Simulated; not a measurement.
Entries from a set of simulations; values are calculated unless marked as measured.

**BaC2 (I4/mmm): from the cell to its phonons**

Symmetry: I4/mmm, No. 139, tetragonal system. Conventional cell: a = 4.314 Å, b = 4.314 Å, c = 7.170 Å, α = 90.00°, β = 90.00°, γ = 90.00°. Nearest to Ba lie 10 C at 2.95 to 3.11 Å. Nearest to C lie 1 C at 1.26 Å and 5 Ba at 2.95 to 3.11 Å. Farther neighbours are not listed.

```yaml
method: DFT PBEsol, scalar-relativistic, plane waves, PAW
program: unnamed code
settings_of_one_run: cutoff 420 eV, 8×8×8 k-mesh, 4×4×4 q-mesh, fixed occupations
cost: 4 runs, 5.6 min in all on 4 threads of Arm Neoverse V2, shared host (the runs of this entry)
notes: The program’s warnings: phonon interpolation lacks quadrupole term and vibrations at or below zero. The program warns that the interpolation holds no quadrupole term, so branches close to Γ can be off in this crystal. Spin-orbit coupling is left out, which can matter for the heavy elements here. These are harmonic frequencies at zero temperature: anharmonic shifts, linewidths and thermal expansion are left out.
space_group_after_relaxation_within_0p01_a: I4/mmm
volume_per_atom: 22.2 Å³
gap_on_the_k_mesh: 1.37 eV
highest_optical_mode_at_the_zone_centre_no_lo_to_term: 1852 cm⁻¹
top_of_the_zone_centre_spectrum_with_the_field: 1852 cm⁻¹
lowest_optical_zone_centre_mode: 151 cm⁻¹
mean_high_frequency_dielectric_constant: 3.61
mean_static_dielectric_constant: 12.0
largest_born_charge_third_of_the_trace: 2.53 e
lowest_mode_on_the_q_mesh_acoustic_modes_at_gamma_apart: -147 cm⁻¹
highest_frequency_on_the_path_or_at_a_solved_wavevector: 1856 cm⁻¹
imaginary_modes_on_the_4x4x4_q_mesh: yes
```

Modes are clearly imaginary (beyond 10i cm⁻¹) at 11 of the 13 irreducible wavevectors, most at q = (0, 0, -0.5) (147.1i cm⁻¹), so this structure is not a minimum of the energy. Without the field, the optical modes at Γ span 151 to 1852 cm⁻¹.

[Logs are printed without paths, hosts, clocks, repeated set-up lines and the standing remarks that a program may print on its own settings, such as how far it seeks lower states.]

[Hosts, paths, dates, database ids (printed as entryN), source tags and the programs' standing remarks are cut or masked in the printed files.]
